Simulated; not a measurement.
# Al (Fm-3m): phonon-mediated transition temperature

Wanted: λ, ω_log and Tc of Al (Fm-3m). The cell shown first is a relaxed one, from steps not shown here.

Method: DFT PBE, scalar-relativistic, plane waves, PAW.

Experimental background.

For Al (bulk Al, determined independently), “Electronic transport properties of topological insulator films and low dimensional superconductors” (2013, arxiv:1310.7405) quotes earlier work: superconducting transition temperature (bulk Tc) 1.2 K.

### 1. The cell after earlier relaxation steps

The structure is cubic, space group Fm-3m (No. 225). Conventional cell: a = 4.044 Å, b = 4.044 Å, c = 4.044 Å, α = 90.00°, β = 90.00°, γ = 90.00°. Al has 12 Al at 2.86 Å nearest.

### 2. Coupling and resistivity: q 6×6×6, k 18×18×18, scattering 24×24×24

The run that gives the couplings also evaluates McMillan's and Allen and Dynes's formulas and, where asked, the Eliashberg equations, over a range of μ*.

File input.yaml:

```yaml
crystal:
  lattice:
    - [0.0, 2.0221356488, 2.0221356488]
    - [2.0221356488, 0.0, 2.0221356488]
    - [2.0221356488, 2.0221356488, 0.0]
  atoms:
    - { symbol: Al, position: [0.0, 0.0, 0.0] }
kpoints:
  mp_grid: { grid: [18, 18, 18] }
hamiltonian:
  xc: pbe
scf:
  occupations: { method: methfessel_paxton, width: 0.2 }
output:
  eigenvalues: true
phonons:
  method: dfpt
  qmesh: [6, 6, 6]
  temperatures: { t_max: 1000, t_step: 50 }
  qpath:
    path:
      - [[0.0, 0.0, 0.0], [0.5, 0.0, 0.5], [0.625, 0.25, 0.625]]
      - [[0.375, 0.375, 0.75], [0.0, 0.0, 0.0], [0.5, 0.5, 0.5], [0.5, 0.25, 0.75], [0.5, 0.0, 0.5]]
    npoints: 6
  electrical_resistivity:
    mesh: [24, 24, 24]
    temperatures: [20.0, 50.0, 80.0, 100.0, 150.0, 200.0, 273.0, 300.0, 400.0, 500.0, 600.0, 800.0]
  superconductivity: { mesh: [24, 24, 24] }
```

Launch:

```sh
dft run input.yaml --threads 16 --pin off --max-ram 92160MiB --backend cuda --events-out ev --progress --plain --runs-dir out --max-vram 78GiB
```

Numbers of over 12 decimals in the logs are rounded to 6 here.

What it wrote:

```text
Engine: dft, aarch64-unknown-linux-gnu
Pseudopotentials: kind: paw
Pseudopotential: Al, paw, valence charge 3, recommended cutoff 420 eV (normal), Al.paw
Functional definition: PBE
  parameter kappa = 0.804
  parameter beta = 0.066725
  exchange = pbe_x(kappa = kappa, mu = beta*pi^2/3)
  correlation = pbe_c(beta = beta)
[...]
Crystal: 1 atoms, lattice volume = 16.537 Å³
Basis set: ecut = 420 eV, 331 PW (Γ), exchange–correlation on 40×40×40 points (8 copies of the dense FFT grid, shifted against one another)
Bands: 6, of which v1, the nominal top of the filled ones, is band 2 counted from 1 (1 counted from 0)
Symmetry: 48 space group operations
k-points: 195 of 5832
Non-local potential: Al, projectors of the file, l = 0: 2, l = 1: 2, l = 2: 1
PAW form: soft (Blöchl's): semilocal exchange-correlation on the pseudo side does not see the compensation charge
PAW one-centre angular grid: Al, 110 points (default); XC on 64 Gauss nodes
Initial density: superposition of atomic densities (neutral atoms: chi_scale 0, normalization atom), corrected by the library's trained network
Initial wavefunctions: pseudopotential atomic-orbital guess
[...]
Functional: x = pbe(κ = 0.804, μ = 0.219515), c = pbe(β = 0.066725)
SCF iter   1: F=—  HF=-537.500191 eV  |F-HF|=—  |Δ(HF+E_count)|=         —  Δρ=4.64e-4  dr2=1.03e-5  ethr=1.77e-3  ⟨swp⟩=4.5  Hψ=9575  notcnv=0
preconditioner: auto → none  [metal: Δε(μ)=0.006 eV  Ē_g=13.165 eV  σ=0.200 eV  W_gap=0.02  n_scr=0 (ndim 8)  ℏωp=15.8 eV  f_vac=0.000  D(μ)=0.50/eV (n_scr^D=0)]
SCF iter   2: F=—  HF=-537.500221 eV  |F-HF|=—  |Δ(HF+E_count)|=   2.97e-5  S|Δr|=    0.00e0  Δρ=2.36e-4  dr2=2.63e-6  ethr=3.42e-7  ⟨swp⟩=1.9  Hψ=2975  notcnv=0
[...]
SCF iter   5: F=-537.500228 eV  HF=-537.500228 eV  |F-HF|=3.41e-13  |Δ(HF+E_count)|=  1.69e-11  S|Δr|=    0.00e0  Δρ=4.65e-8  dr2=1.69e-13  ethr=1.00e-12  ⟨swp⟩=4.1  Hψ=6466  notcnv=0
SCF 1 converged in 5 iterations: F = -537.500228 eV  dr2 = 1.69e-13
[...]
NSCF: frozen V_eff on 195 k-points, pencils in batches of 32, up to order 24
[...]
NSCF: frozen V_eff on 195 k-points
[...]
DFPT response loops at q = (0, 0, 0) (fractional): preconditioner auto → Kerker (q_TF=auto, 2.053 Å⁻¹) (partly filled bands, converged f_vac=0.000); β = 1.00, the filter's whole step (`scf.mixing.beta` (0.50) is not read by the response loops under this deck's `scf.mixing.preconditioner`; to damp them name `kerker` or `kerker_dos`, under which they read `scf.mixing.beta`, and type it under 1.00, their step now; both keys bind the ground state too); Anderson in place of MSR1; while a model of the screening serves, it and β = 1 on shorter waves in the place of filter and β
[...]
NSCF: frozen V_eff on 195 k-points
[...]
DFPT response loops at q = (0, 0, 0.166667) (fractional): mixed as the last ones told, above
[...]
DFPT response loops at q = (0, 0, 0.333333) (fractional): mixed as the last ones told, above
[...]
DFPT response loops at q = (0, 0, -0.5) (fractional): mixed as the last ones told, above
[...]
DFPT response loops at q = (0, 0.166667, 0.166667) (fractional): mixed as the last ones told, above
[...]
DFPT response loops at q = (0, 0.166667, 0.333333) (fractional): mixed as the last ones told, above
[...]
DFPT response loops at q = (0, 0.166667, -0.5) (fractional): mixed as the last ones told, above
[...]
DFPT response loops at q = (0, 0.166667, -0.333333) (fractional): mixed as the last ones told, above
[...]
DFPT response loops at q = (0, 0.166667, -0.166667) (fractional): mixed as the last ones told, above
[...]
DFPT response loops at q = (0, 0.333333, 0.333333) (fractional): mixed as the last ones told, above
[...]
mean free path at 500 K (of a tensor a third of its trace): 11.9 nm by what each carries, 11.3 by the Fermi surface alone
  Hall coefficient in a weak field at 500 K (a third of the trace): -3.185e-11 m³/C (as a tensor it moves by 1.6 % between the two finest meshes); by each state's relaxation time: -3.783e-11 m³/C; by a constant relaxation time: -1.814e-11 m³/C
  mean free path at 600 K (of a tensor a third of its trace): 9.78 nm by what each carries, 9.31 by the Fermi surface alone
  Hall coefficient in a weak field at 600 K (a third of the trace): -3.160e-11 m³/C (as a tensor it moves by 1.4 % between the two finest meshes); by each state's relaxation time: -3.754e-11 m³/C; by a constant relaxation time: -1.790e-11 m³/C
  mean free path at 800 K (of a tensor a third of its trace): 7.27 nm by what each carries, 6.92 by the Fermi surface alone
  Hall coefficient in a weak field at 800 K (a third of the trace): -3.102e-11 m³/C (as a tensor it moves by 1.4 % between the two finest meshes); by each state's relaxation time: -3.686e-11 m³/C; by a constant relaxation time: -1.746e-11 m³/C
  the resistivity times a path that all electrons share, by the Fermi surface of the deck's mesh alone (a third of the trace): 4.996e-16 Ω·m²
  not converged in the mesh (λ; λ_tr; the resistivity at 20 K by 17.51 %; the resistivity at 50 K by 10.40 %; the resistivity at 80 K by 9.04 %; the resistivity at 100 K by 8.53 %; the resistivity at 150 K by 7.92 %; the resistivity at 200 K by 7.67 %; the resistivity at 273 K by 7.50 %; the resistivity at 300 K by 7.47 %; the resistivity at 400 K by 7.30 %; the resistivity at 500 K by 7.04 %; the resistivity at 600  [...]
  vibrations of 216 cells: unjudged by the run; compare a larger repeat
  the changes of the potential over all sites missed a rigid shift's by 0.00 % (the site terms' by 0.01 %)
  at the force constants' own smearing the fine mesh and the k-points of their solves give squared frequencies that differ by 9.5 % of the larger at the most, at (0, 0.1667, 0.1667)
--- Superconductivity: potentials and phonons of a 6×6×6 supercell ---
           mesh         λ    ħω_log (meV)  μ* declared at (meV)
       24×24×24    0.4401          24.198               27.611
       12×12×12    0.3953          24.860               27.938
          6×6×6    0.3797          25.962               28.331
  λ by the species' shares of the modes' patterns: Al 0.4401
  with the Fermi level up to 39.3 meV (the hardest mode) off, states and modes as they are: density of states 0.2016 to 0.2058 /eV of one spin and cell, λ 0.4369 to 0.4446
  transition temperature on the deck's mesh (K), isotropic and anisotropic, restricted to the Fermi surface (FSR) and over the full bandwidth (FBW), and the last with the density of states resolved in a narrower window:
        μ*   McMillan   Allen–Dynes      iso. FSR      iso. FBW    aniso. FSR    aniso. FBW  narrow window
      0.08      2.795         2.849         2.613         2.613         2.740         2.739          2.739
      0.10      1.949         1.983         1.763         1.762         1.873         1.873          1.873
      0.12      1.275         1.296         1.116         1.116         1.208         1.208          1.208
      0.13      1.002         1.017         0.863         0.863         0.946         0.946          0.945
      0.14      0.768         0.780         0.653         0.653         0.725         0.725          0.725
      0.16      0.415         0.421         0.344         0.345         0.398         0.398          0.398
      0.20      0.073         0.074    none_found    none_found    none_found    none_found     none_found
  none_found: no transition down to 0.1 K
  isotope coefficients −∂ln Tc/∂ln M under μ* = 0.13, the force constants as they are, of the isotropic transitions restricted to the Fermi surface and over the full bandwidth: Al 0.274 and 0.274
  gaps at the Fermi level over the full bandwidth under μ* = 0.1, 0.468 K: 0.207 to 0.356 meV
  gaps at the Fermi level over the full bandwidth under μ* = 0.13, 0.236 K: 0.100 to 0.185 meV
  gaps at the Fermi level over the full bandwidth under μ* = 0.16, 0.099 K: 0.039 to 0.081 meV
  not converged in the mesh (λ, the transition temperature): between neighbouring meshes, the two finest first, λ moves by 10.19 % and 3.93 % and the anisotropic transition temperature over the full bandwidth at μ* = 0.13 by 50.50 % and 14.77 %; converged means that the two finest part by at most 2.00 % and 5.00 %
  vibrations of 216 cells: unjudged by the run; compare a larger repeat
  the changes of the potential over all sites missed a rigid shift's by 0.00 % (the site terms' by 0.01 %)
  at the force constants' own smearing the fine mesh and the k-points of their solves give squared frequencies that differ by 9.5 % of the larger at the most, at (0, 0.1667, 0.1667)
[key lines of the parts left out:]
SCF converged after 5 iterations
```

Elapsed: 48 s, on 1 × NVIDIA GB200 with 16 threads of Arm Neoverse V2, shared host; peak memory 3.4 GiB.

Reading the cycles: dr2 is the Hartree energy of the density residual (eV), the measure of convergence; HF is the Harris–Foulkes estimate of the energy, which meets the free energy F at convergence.

This step gave:

```yaml
volume_per_atom: 16.54 Å³/atom
metallic_on_mesh: yes
gap_on_the_k_mesh: 0 eV
zero_point_energy: 0.03794 eV/cell
share_of_imaginary_modes_in_the_plain_interpolation_between_solved_wavevectors: 0
highest_frequency_solved_or_plainly_interpolated: 315.9 cm⁻¹
debye_temperature_second_moment: 396 K
resistivity_at_300_k: 2.51 μΩ cm
coupling_constant_lambda: 0.4401
density_of_states_at_the_fermi_level: 0.2033 states/eV a spin and cell
log_mean_phonon_energy_omega_log: 24.2 meV
transport_coupling_constant_lambda_tr: 0.36, 0.36, 0.36 (xx, yy, zz)
drude_plasma_energy: 12.54, 12.54, 12.54 eV (xx, yy, zz)
resistivity_times_mean_free_path: 4.996, 4.996, 4.996 × 10⁻¹⁶ Ω m² (xx, yy, zz)
second_moment_phonon_energy_omega: 27.61 meV
coupling_lambda_by_branch: 0.098, 0.131, 0.211 (branches by rank of frequency)
```

An empty cell: under 1 mK by a formula, or no transition down to the floor of the Eliashberg search. Transition temperatures:

```
  μ*  McMillan Tc (K)  Allen–Dynes Tc (K)  isotropic Fermi-surface Tc (K)  isotropic full bandwidth Tc (K)  anisotropic Fermi-surface Tc (K)  anisotropic full bandwidth Tc (K)  anisotropic narrow window Tc (K)
0.08             2.79                2.85                            2.61                             2.61                              2.74                               2.74                              2.74
 0.1             1.95                1.98                            1.76                             1.76                              1.87                               1.87                              1.87
0.12             1.28                 1.3                            1.12                             1.12                              1.21                               1.21                              1.21
0.13                1                1.02                           0.863                            0.863                             0.946                              0.946                             0.945
0.14            0.768                0.78                           0.653                            0.653                             0.725                              0.725                             0.725
0.16            0.415               0.421                           0.344                            0.345                             0.398                              0.398                             0.398
 0.2            0.073              0.0738                               -                                -                                 -                                  -                                 -
```

Table of Eliashberg function α²F by phonon energy; read off at these points:

```
phonon energy (meV)      α²F   α²F tr
                1.0        0        0
                2.0   5.1e-4   2.0e-4
                3.0  0.00228  0.00108
                4.0  0.00366  0.00236
                5.0  0.00590  0.00417
                6.0  0.00874  0.00633
                7.0   0.0118  0.00884
                8.0   0.0148   0.0118
                9.0   0.0179   0.0147
               10.0   0.0217   0.0185
               11.0   0.0258   0.0230
               12.0   0.0297   0.0275
               13.0   0.0345   0.0326
               14.0   0.0404   0.0390
               15.0   0.0478   0.0476
               16.0   0.0586   0.0601
               17.0   0.0979    0.117
               18.0    0.129    0.163
               19.0    0.145    0.179
               20.0    0.162    0.192
               21.0    0.177    0.200
               22.0    0.187    0.201
               23.0    0.209    0.212
               23.8    0.252    0.248
               24.0    0.227    0.215
               25.0    0.181    0.151
               26.0    0.170    0.130
               27.0    0.170    0.125
               28.0    0.187    0.132
               29.0    0.206    0.141
               30.0    0.224    0.148
               31.0    0.234    0.152
               31.2    0.235    0.152
               32.0    0.219    0.137
               33.0    0.183    0.108
               34.0    0.326    0.198
               35.0    0.654    0.399
               35.8    0.708    0.439
               36.0    0.699    0.433
               37.0    0.382    0.228
               38.0    0.236    0.144
               39.0   0.0822   0.0512
```

Anisotropic full-bandwidth solution, weighted at the Fermi level. Gaps:

```
 mu*   T (K)  mean gap (meV)  5 % (meV)  95 % (meV)  mean Z
 0.1   0.468            0.28      0.239       0.328    1.44
 0.1   0.936           0.267      0.229       0.314    1.44
 0.1     1.4           0.216      0.185       0.253    1.44
 0.1    1.69           0.146      0.125       0.171    1.44
0.13   0.236            0.14      0.118       0.168    1.44
0.13   0.473           0.134      0.113        0.16    1.44
0.13   0.709           0.108     0.0909       0.129    1.44
0.13   0.851          0.0729     0.0615      0.0874    1.44
0.16  0.0995          0.0584     0.0477      0.0721    1.44
0.16   0.199          0.0556     0.0454      0.0686    1.44
0.16   0.298          0.0448     0.0366      0.0552    1.44
0.16   0.358          0.0302     0.0248      0.0373    1.44
```

Table of dTc/da2F by phonon energy:

```
phonon energy (meV)  dTc/da2F (K/meV)
                  2                 -
                  4              3.81
                  6              3.04
                  8              2.53
                 10              2.18
                 12              1.91
                 14              1.70
                 16              1.53
                 18              1.39
                 20              1.27
                 22              1.17
                 24              1.08
                 26             0.999
                 28             0.936
                 30             0.876
                 32             0.823
                 34             0.776
                 36             0.733
                 38             0.694
```

The share of the Fermi-level states by lambda of a state:

```
lambda of a state  share of the Fermi-level states
           0.3590                            0.008
           0.3680                                0
           0.3780                           0.0221
           0.3870                           0.0929
           0.3970                            0.123
           0.4060                           0.0643
           0.4160                            0.103
           0.4250                           0.0732
           0.4350                           0.0682
           0.4440                           0.0582
           0.4540                           0.0831
           0.4630                           0.0354
           0.4730                           0.0481
           0.4820                           0.0533
           0.4920                           0.0216
           0.5010                           0.0302
           0.5110                           0.0568
           0.5200                           0.0208
           0.5300                           0.0128
           0.5390                           0.0039
           0.5490                           0.0202
           0.5580                           1.0e-4
           0.5680                                0
           0.5770                                0
```

Twice the integral of α²F/ω over this curve gives λ = 0.44, half of it from below 27.2 meV. The most distinct maxima of the Eliashberg function α²F (α²F) lie at 23.8 and 35.8 meV, the highest at 35.8 meV.

### 3. What came out

| Quantity | Value |
| --- | --- |
| meshes | q 6×6×6, k 18×18×18, scattering 24×24×24 |
| coupling constant λ | 0.440 |
| log mean phonon energy ħω_log | 24.2 meV |
| Allen–Dynes Tc at μ* = 0.1 | 1.98 K |
| Allen–Dynes Tc at μ* = 0.13 | 1.02 K |
| anisotropic Eliashberg Tc at μ* = 0.1 | 1.87 K |
| anisotropic Eliashberg Tc at μ* = 0.13 | 0.946 K |

**Reading.** In the last run (PBE, q 6×6×6, k 18×18×18, scattering 24×24×24), with λ = 0.44 and ħω_log = 24.2 meV, Tc at μ* = 0.13 is 1 K by McMillan's formula, 1.0 K by Allen and Dynes's and 0.95 K by the anisotropic Eliashberg equations. Allen and Dynes's formula meets the measured 1.2 K at μ* near 0.12. Raising μ* from 0.10 to 0.16 lowers the Allen–Dynes value from 2.0 to 0.42 K. The mean gap at a quarter of Tc gives 2Δ/k_B Tc = 3.43, against 3.53 in weak-coupling theory. The gap spreads from 0.12 to 0.17 meV over nine tenths of the Fermi surface. By the run's own test λ is not converged in the fine mesh: it moves by 10 % between the two finest. The run's transport test calls it not converged in the mesh; ρ(300 K) moves by 7 % in the component that moves most. μ* is a typed number, phonons are harmonic, and spin fluctuations are left out; at μ* = 0.13 McMillan's formula turns 1 % in λ into about 6.4 % in Tc.

Comparison with the measured values:

| quantity | measured | Allen–Dynes, PBE, q 6×6×6, fine 24×24×24 | Eliashberg, PBE, q 6×6×6, fine 24×24×24 |
| --- | --- | --- | --- |
| superconducting transition temperature (μ* = 0.13) (kelvin) | 1.2 | 1.02 (-15.0 %) | 0.95 (-21.2 %) |

Measured values from arxiv:1310.7405 (2013).

How well it matches: For the superconducting transition temperature, of the levels listed nearest comes Allen–Dynes, PBE, q 6×6×6, fine 24×24×24 (-15.0 %, fair agreement) and farthest Eliashberg, PBE, q 6×6×6, fine 24×24×24 (-21.2 %, a clear miss). Limits of convergence are named above.

[Logs are printed without paths, hosts, clocks, repeated set-up lines and the standing remarks that a program may print on its own settings, such as how far it seeks lower states.]

[Hosts, paths, dates, database ids (printed as entryN), source tags and the programs' standing remarks are cut or masked in the printed files.]
